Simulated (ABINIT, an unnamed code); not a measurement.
# How the form of the self-energy moves the gap of BeTe (F-43m), part 2 of 2

Aim: compare treatments of exchange, screening and correlation for the gap of BeTe (F-43m).

ABINIT 10.8.3.22 (patched build); LDA and many-body steps on it, plane waves. Known limits of the many-body steps: not at the basis limit; exchange with frozen shells missing; no spin-orbit coupling; coarse k mesh.

So far. Step 5 (G0W0, Hybertsen-Louie plasmon pole): Against G0W0 in ABINIT (4×4×4 mesh, 38 bands, screening to 114.3 eV, Godby-Needs plasmon pole), the gap moves by −0.063 eV. Step 6 (G0W0, Engel-Farid plasmon pole): Against G0W0 in ABINIT (4×4×4 mesh, 38 bands, screening to 114.3 eV, Godby-Needs plasmon pole), the gap moves by +0.010 eV.

The database entry behind the starting cell differs from later determinations by our own check (an axis about 1.5 % short against later determinations), so it need not match the best structure at ambient conditions.

### Step 7. One-shot COHSEX

This step: one-shot COHSEX on LDA, plane waves, norm-conserving pseudopotentials.

Contents of run.abi:

```
acell 3*1.0 Angstrom
rprim 
  0.000000000000 2.770000000000 2.770000000000
  2.770000000000 0.000000000000 2.770000000000
  2.770000000000 2.770000000000 -0.000000000000
ntypat 2
znucl 4 52
natom 2
typat 1 2
xred 
  0.000000000000 0.000000000000 0.000000000000
  0.250000000000 0.250000000000 0.250000000000
pp_dirpath "pseudos"
pseudos "Be.upf, Te.upf"
ecut 38
ngkpt 4 4 4
nshiftk 1
shiftk 0 0 0
kptopt 1
chksymbreak 0
istwfk *1
occopt 1
irdwfk 1
optdriver 4
nband 38
gwcalctyp 7
ecutsigx 38
symsigma 1
nkptgw 2
kptgw 
  0.0000000000 0.0000000000 0.0000000000
  0.5000000000 0.5000000000 0.0000000000
bdgw 
  8 13
  9 12
ecuteps 4.2
irdscr 1
indata_prefix "in"
outdata_prefix "out"
tmpdata_prefix "tmp"
```

Run with:

```bash
$ abinit run.abi > log
```

Numbers of over 12 decimals in the logs are rounded to 6 here.

The log of the run:

```text
.Version 10.8.3.22 of ABINIT. v10.8.2 released Aug 2026.

 Symmetries : space group F-4 3 m (#216); Bravais cF (face-center cubic)
[... echo of the input left out ...]
== DATASET  1 ==================================================================
-   mpi_nproc: 1, omp_nthreads: -1 (-1 if OMP is not activated)

--- !DatasetInfo
iteration_state: {dtset: 1, }
dimensions: {natom: 2, nkpt: 8, mband: 38, nsppol: 1, nspinor: 1, nspden: 1, mpw: 3250, }
cutoff_energies: {ecut:  38.0, pawecutdg:  -1.0, }
[...]
Band     E0 <VxcDFT>   SigX SigC(E0)      Z dSigC/dE  Sig(E)    E-E0       E
[...]
11   6.252  -9.265  -4.980  -4.961   1.000   0.000  -9.940  -0.675   5.577
       12   7.107  -9.984  -5.491  -5.050   1.000   0.000 -10.541  -0.557   6.550

== END DATASET(S) ==============================================================
================================================================================

 -outvars: echo values of variables after computation  --------
           etotal      0.0000000000E+00
            nband          38
             nkpt           8
          spgroup         216
 [... the other variables as echoed above ...]

 Calculation completed.
```

Numbers from this step:

* quasiparticle gap on the points computed: 3.478 eV
* starting gap on the mesh: 1.775 eV
* k of the valence top: 0, 0, 0
* k of the conduction bottom: 0.5, 0.5, 0
* least direct quasiparticle gap on the computed points: 5.504 eV

Against G0W0 in ABINIT (4×4×4 mesh, 38 bands, screening to 114.3 eV, Godby-Needs plasmon pole), the gap moves by +0.437 eV.

### Step 8. One-shot Hartree-Fock

This step: one-shot Hartree-Fock on LDA, plane waves, norm-conserving pseudopotentials.

Edit run.abi of step 7 so:

```diff
@@ -24,4 +24,4 @@
 optdriver 4
-nband 38
-gwcalctyp 7
+nband 14
+gwcalctyp 5
 ecutsigx 38
@@ -35,4 +35,4 @@
   9 12
-ecuteps 4.2
-irdscr 1
+ixc_sigma 40
+fftgw 31
 indata_prefix "in"
```

Run with:

```bash
$ abinit run.abi > log
```

The log of the run:

```text
.Version 10.8.3.22 of ABINIT. v10.8.2 released Aug 2026.

 Symmetries : space group F-4 3 m (#216); Bravais cF (face-center cubic)
[... echo of the input left out ...]
== DATASET  1 ==================================================================
-   mpi_nproc: 1, omp_nthreads: -1 (-1 if OMP is not activated)

--- !DatasetInfo
iteration_state: {dtset: 1, }
dimensions: {natom: 2, nkpt: 8, mband: 14, nsppol: 1, nspinor: 1, nspden: 1, mpw: 3250, }
cutoff_energies: {ecut:  38.0, pawecutdg:  -1.0, }
[...]
Band     E0 <VxcDFT>   SigX SigC(E0)      Z dSigC/dE  Sig(E)    E-E0       E
[...]
11   6.252  -9.265  -4.980   0.000   1.000   0.000  -4.980   4.285  10.537
       12   7.107  -9.984  -5.491   0.000   1.000   0.000  -5.491   4.493  11.600

== END DATASET(S) ==============================================================
================================================================================

 -outvars: echo values of variables after computation  --------
           etotal      0.0000000000E+00
            nband          14
             nkpt           8
          spgroup         216
 [... the other variables as echoed above ...]

 Calculation completed.
```

Numbers from this step:

```
quasiparticle gap on the points computed              : 8.621 eV
starting gap on the mesh                              : 1.775 eV
k of the valence top                                  : 0, 0, 0
k of the conduction bottom                            : 0.5, 0.5, 0
least direct quasiparticle gap on the computed points : 11.06 eV
```

Against G0W0 in ABINIT (4×4×4 mesh, 38 bands, screening to 114.3 eV, Godby-Needs plasmon pole), the gap moves by +5.580 eV.

### Step 9. Screening, 4×4×4 mesh, 38 bands, screening to 114.3 eV

This step: RPA screening on LDA, plane waves, norm-conserving pseudopotentials.

Edit run.abi of step 8 so:

```diff
@@ -23,16 +23,14 @@
 irdwfk 1
-optdriver 4
-nband 14
-gwcalctyp 5
-ecutsigx 38
-symsigma 1
-nkptgw 2
-kptgw 
-  0.0000000000 0.0000000000 0.0000000000
-  0.5000000000 0.5000000000 0.0000000000
-bdgw 
-  8 13
-  9 12
-ixc_sigma 40
-fftgw 31
+optdriver 3
+nband 38
+ecuteps 4.2
+inclvkb 2
+awtr 1
+symchi 1
+gwcalctyp 2
+nfreqre 16
+freqremax 40 eV
+nfreqim 8
+spmeth 1
+nomegasf 120
 indata_prefix "in"
```

Run with:

```bash
$ abinit run.abi > log
```

The log of the run:

```text
.Version 10.8.3.22 of ABINIT. v10.8.2 released Aug 2026.

 Symmetries : space group F-4 3 m (#216); Bravais cF (face-center cubic)
[... echo of the input left out ...]
== DATASET  1 ==================================================================
-   mpi_nproc: 1, omp_nthreads: -1 (-1 if OMP is not activated)

--- !DatasetInfo
iteration_state: {dtset: 1, }
dimensions: {natom: 2, nkpt: 8, mband: 38, nsppol: 1, nspinor: 1, nspden: 1, mpw: 3250, }
cutoff_energies: {ecut:  38.0, pawecutdg:  -1.0, }
electrons: {nelect:   2.00000000E+01, charge:   0.00000000E+00, occopt:   1.00000000E+00, tsmear:   1.00000000E-02, }

 SCREENING: Calculation of the susceptibility and dielectric matrices

 Based on a program developped by R.W. Godby, V. Olevano, G. Onida, and L. Reining.
 Incorporated in ABINIT by V. Olevano, G.-M. Rignanese, and M. Torrent.
.Using double precision arithmetic ; gwpc =  8

[... cell and pseudopotentials left out ...]
--------------------------------------------------------------------------------

 ==== K-mesh for the wavefunctions ====
 Number of points in the irreducible wedge :     8
[... list of points left out ...]
 Together with 24 symmetry operations and time-reversal symmetry
 yields    64 points in the full Brillouin Zone.

 ==== Q-mesh for the screening function ====
 Number of points in the irreducible wedge :     8
[... list of points left out ...]
 Together with 24 symmetry operations and time-reversal symmetry
 yields    64 points in the full Brillouin Zone.

 setmesh: FFT mesh size selected  =    27x   27x   27
          total number of points  =        19683

 vcoul_init : cutoff-mode = AUXILIARY_FUNCTION
 q-points for optical limit:   1
     1)      0.000010    0.000020    0.000030

- screening: taking advantage of time-reversal symmetry
- Maximum band index for partially occupied states nbvw = 10
- Remaining bands to be divided among processors   nbcw = 28
- Number of bands treated by each node ~28

 Number of electrons calculated from density =   20.0000; Expected =   20.0000
 average of density, n =  0.069721
 r_s =    1.5072
 omega_plasma =   25.4705 [eV]

 calculating chi0 at frequencies [eV] :
  1    0.000000E+00    0.000000E+00
  2    2.666667E+00    0.000000E+00
  3    5.333333E+00    0.000000E+00
[...]
23    0.000000E+00    6.486896E+01
 24    0.000000E+00    9.133620E+01

--------------------------------------------------------------------------------
  q-point number  1        q = ( 0.000000, 0.000000, 0.000000) [r.l.u.]
--------------------------------------------------------------------------------
[... chi0 elements left out ...]
  [... further frequencies ...]

 No. of calculated frequencies >  15, stop printing
 For q-point:  0.000010 0.000020 0.000030
  dielectric constant =   9.4247
  dielectric constant without local fields =  10.7409

  Average fulfillment of the sum rule on Im[epsilon] for q-point    1 :     43.36  [%]
[... wings left out ...]
  q-point number  2        q = ( 0.250000, 0.000000, 0.000000) [r.l.u.]
--------------------------------------------------------------------------------
[... chi0 elements left out ...]
  [... further frequencies ...]

 No. of calculated frequencies >  15, stop printing
  Average fulfillment of the sum rule on Im[epsilon] for q-point    2 :     60.95  [%]

 [... 6 further q-points ...]
```

This step gave:

```
ε∞ with local fields, on this mesh, along the program's q direction : 9.425
the same without local fields                                       : 10.74
plasma frequency                                                    : 25.47 eV
plane waves in the screening matrix                                 : 113
```

### Step 10. G0W0, contour deformation

This step: G0W0 on LDA, plane waves, norm-conserving pseudopotentials.

Edit run.abi of step 9 so:

```diff
@@ -23,14 +23,16 @@
 irdwfk 1
-optdriver 3
+optdriver 4
 nband 38
+gwcalctyp 2
+ecutsigx 38
+symsigma 1
+nkptgw 2
+kptgw 
+  0.0000000000 0.0000000000 0.0000000000
+  0.5000000000 0.5000000000 0.0000000000
+bdgw 
+  8 13
+  9 12
 ecuteps 4.2
-inclvkb 2
-awtr 1
-symchi 1
-gwcalctyp 2
-nfreqre 16
-freqremax 40 eV
-nfreqim 8
-spmeth 1
-nomegasf 120
+irdscr 1
 indata_prefix "in"
```

Run with:

```bash
$ abinit run.abi > log
```

The log of the run:

```text
.Version 10.8.3.22 of ABINIT. v10.8.2 released Aug 2026.

 Symmetries : space group F-4 3 m (#216); Bravais cF (face-center cubic)
[... echo of the input left out ...]
== DATASET  1 ==================================================================
-   mpi_nproc: 1, omp_nthreads: -1 (-1 if OMP is not activated)

--- !DatasetInfo
iteration_state: {dtset: 1, }
dimensions: {natom: 2, nkpt: 8, mband: 38, nsppol: 1, nspinor: 1, nspden: 1, mpw: 3250, }
cutoff_energies: {ecut:  38.0, pawecutdg:  -1.0, }
[...]
Band     E0 <VxcDFT>   SigX SigC(E0)      Z dSigC/dE  Sig(E)    E-E0       E
[...]
12   7.107  -9.984  -5.491  -3.449   0.794  -0.259  -9.156   0.829   7.936
       12   0.000   0.000   0.000   0.000   0.000   0.000   0.000   0.000   0.000

== END DATASET(S) ==============================================================
================================================================================

 -outvars: echo values of variables after computation  --------
           etotal      0.0000000000E+00
            nband          38
             nkpt           8
          spgroup         216
 [... the other variables as echoed above ...]

 Calculation completed.
```

This step gave:

- G0W0 gap on the points computed: 3.041 eV
- starting gap on the mesh: 1.775 eV
- k of the valence top: 0, 0, 0
- k of the conduction bottom: 0.5, 0.5, 0
- least direct G0W0 gap on the computed points: 5.155 eV

Against G0W0 in ABINIT (4×4×4 mesh, 38 bands, screening to 114.3 eV, Godby-Needs plasmon pole), the gap moves by +0.000 eV.

### Step 11. The runs together

| run | mesh | bands | screening cutoff (eV) | DFT gap (eV) | gap on the mesh (eV) | direct (eV) | ε∞ used |
| --- | --- | --- | --- | --- | --- | --- | --- |
| G0W0, Godby-Needs plasmon pole | 4×4×4 | 38 | 114.3 | 1.775 | 3.041 | 5.169 | 9.26 |
| G0W0, Hybertsen-Louie plasmon pole | 4×4×4 | 38 | 114.3 | 1.775 | 2.978 | 5.179 | 9.26 |
| G0W0, Engel-Farid plasmon pole | 4×4×4 | 38 | 114.3 | 1.775 | 3.051 | 5.212 | 9.26 |
| one-shot COHSEX | 4×4×4 | 38 | 114.3 | 1.775 | 3.478 | 5.504 | 9.26 |
| one-shot Hartree-Fock | 4×4×4 | - | - | 1.775 | 8.621 | 11.061 | - |
| G0W0, contour deformation | 4×4×4 | 38 | 114.3 | 1.775 | 3.041 | 5.155 | 9.42 |

### Step 12. What came out

| Property | Result |
| --- | --- |
| G0W0, Godby-Needs plasmon pole | 3.041 eV |
| G0W0, Hybertsen-Louie plasmon pole | 2.978 eV |
| G0W0, Engel-Farid plasmon pole | 3.051 eV |
| one-shot COHSEX | 3.478 eV |
| one-shot Hartree-Fock | 8.621 eV |
| G0W0, contour deformation | 3.041 eV |
| known limits | not at the basis limit; exchange with frozen shells missing; no spin-orbit coupling; coarse k mesh |

**Reading.** G0W0, Hybertsen-Louie plasmon pole: −0.063 eV against G0W0, Godby-Needs plasmon pole. G0W0, Engel-Farid plasmon pole: +0.010 eV against G0W0, Godby-Needs plasmon pole. One-shot COHSEX: +0.437 eV against G0W0, Godby-Needs plasmon pole. One-shot Hartree-Fock: +5.580 eV against G0W0, Godby-Needs plasmon pole. G0W0, contour deformation: no change against G0W0, Godby-Needs plasmon pole. Bare exchange alone opens the gap to 8.62 eV; against G0W0, correlation takes back 5.58 eV. Static COHSEX lies above G0W0: it lacks the factor Z and overstates the Coulomb hole of the filled states. Bands and cutoff are finite, so the gap is not at the basis limit. The miss can reach some tenths of an eV and take either sign; the mesh is an error of its own. In the G0W0 runs levels were corrected at 2 k points alone, so a gap called «on the mesh» is the least over those, and an edge elsewhere would be missed. The 4×4×4 mesh is coarse for this cell, which bears on the long-range parts of exchange and screening. The norm-conserving file of at least one element keeps a d shell over frozen s and p shells of the same row. Exchange with those shells is missing from the self-energy, an error of 0.3 to 0.9 eV in cases checked, whose sign depends on which edge lies on those atoms. The many-body steps are scalar-relativistic: spin-orbit coupling is not in them.

[Paths, hosts, dates, memory and timing lines, banners, echoed tables and standing remarks are left out of the program output.]

[Logs are printed without paths, hosts, clocks, repeated set-up lines and the standing remarks that a program may print on its own settings, such as how far it seeks lower states.]

[Runs of the session that timed out or met a known fault of the program may be left out.]

[Hosts, paths, dates, database ids (printed as entryN), source tags and the programs' standing remarks are cut or masked in the printed files.]

[G0W0 gaps are taken among the corrected bands and points alone; a level outside them can change the order at an edge.]

[Where the unnamed code stands beside ABINIT at settings called matched, ABINIT's density can come from a denser mesh and the files from another edition; pairs whose starting gaps differed by over 0.03 eV were left out, so agreement reads better than it is.]
